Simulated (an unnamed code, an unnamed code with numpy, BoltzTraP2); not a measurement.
Computed results, one entry a study.

```json
{"subject": "GaP: polar coupling, polarons and model mobilities", "lattice_ang": [[0.0, 2.6957, 2.6957], [2.6957, 0.0, 2.6957], [2.6957, 2.6957, 0.0]], "atoms": [["Ga", 0.0, 0.0, 0.0], ["P", 0.75, 0.75, 0.75]], "method": "DFT LDA, scalar-relativistic, plane waves, PAW", "program": "unnamed code and the unnamed code with numpy post-processing", "settings_of_one_run": "cutoff 420 eV, 8×8×8 k-mesh, fixed occupations", "cost": "3 runs, 56 s in all on 2 threads of Arm Neoverse N1, shared host (the runs of this entry)", "notes": "The continuum model cannot tell whether a carrier traps itself on a few atoms, as holes do in many halides and oxides. Two models stand side by side: the polaron model dresses the carrier and counts polar modes alone, while the relaxation-time model keeps the bare mass and adds acoustic and impurity scattering, so their mobilities need not agree. Hellwarth’s formula also reads low where kT is well under the phonon energy, by about 3kT/2ħω. These are closed-form models on parabolic, isotropic bands, good for trends. They leave out intervalley, optical deformation and piezoelectric scattering, so where polar coupling is weak the mobilities can be several times too high, for holes up to ten times. The order of the valleys is fragile: by their volume potentials in LDA the L valley drops below the Γ–X at 0.86 valley at a volume change of about +4.5 %. Semilocal functionals usually give gaps that are too small, and light masses that are too light along with them. Spin–orbit coupling is left out, which can shift and split bands of the heavier elements.", "results": {"electron_polaron": "α = 0.142, binding 7.02 meV, Hellwarth mobility (polar modes) 906 cm²/Vs at 300 K", "hole_polaron": "α = 0.179, binding 8.84 meV, Hellwarth mobility (polar modes) 562 cm²/Vs at 300 K", "electron_mobility_model_300_k_1e17_cm_minus3": "766 cm²/Vs", "hole_mobility_model_300_k_1e17_cm_minus3": "412 cm²/Vs", "electron_hydrogenic_level": "26.4 meV, effective-mass donor or acceptor, conductivity mass and static constant", "electron_bohr_radius": "21.9 Å", "hole_hydrogenic_level": "33.5 meV, effective-mass donor or acceptor, conductivity mass and static constant", "hole_bohr_radius": "17.2 Å", "froehlich_estimate_of_the_gap_shift": "-15.8 meV, zero-point, weak-coupling estimate", "wannier_exciton_binding": "20.3, 14.8 meV, with eps_inf and with eps_static"}}
```

[Launcher and loader lines and one remark on files are left out of these logs.]

[Logs are printed without paths, hosts, clocks, repeated set-up lines and the standing remarks that a program may print on its own settings, such as how far it seeks lower states.]

[Hosts, paths, dates, database ids (printed as entryN), source tags and the programs' standing remarks are cut or masked in the printed files.]
